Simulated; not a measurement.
# Calculated records

```json
{"subject": "BiSe (Fm-3m): the cell at rest", "lattice_ang": [[-0.0, 3.0303, 3.0303], [3.0303, -0.0, 3.0303], [3.0303, 3.0303, 0.0]], "atoms": [["Bi", 1.0, 0.0, 0.0], ["Se", 0.5, 0.5, 0.5]], "method": "DFT PBEsol, scalar-relativistic, plane waves, PAW; PAW set soft_1", "program": "unnamed code", "settings_of_one_run": "cutoff 420 eV, 12×12×12 k-mesh, Methfessel-Paxton occupations, smearing width 0.2 eV, PAW set soft 1", "cost": "3 runs, 9.9 s in all on 4 threads of Arm Neoverse V2, shared host (the runs of this entry)", "notes": "The runs are without spin polarisation, although the cell has an odd electron count. Spin-orbit coupling is left out, which can matter for the heavy elements here. The PAW files were made for PBE and serve the other functionals too.", "results": {"space_group_after_relaxation_within_0p01_a": "Fm-3m", "lattice_constant_a": "6.061 Å", "lattice_constant_b": "6.061 Å", "lattice_constant_c": "6.061 Å", "volume_per_atom": "27.8 Å³"}}
```

[Logs are printed without paths, hosts, clocks, repeated set-up lines and the standing remarks that a program may print on its own settings, such as how far it seeks lower states.]

[Hosts, paths, dates, database ids (printed as entryN), source tags and the programs' standing remarks are cut or masked in the printed files.]
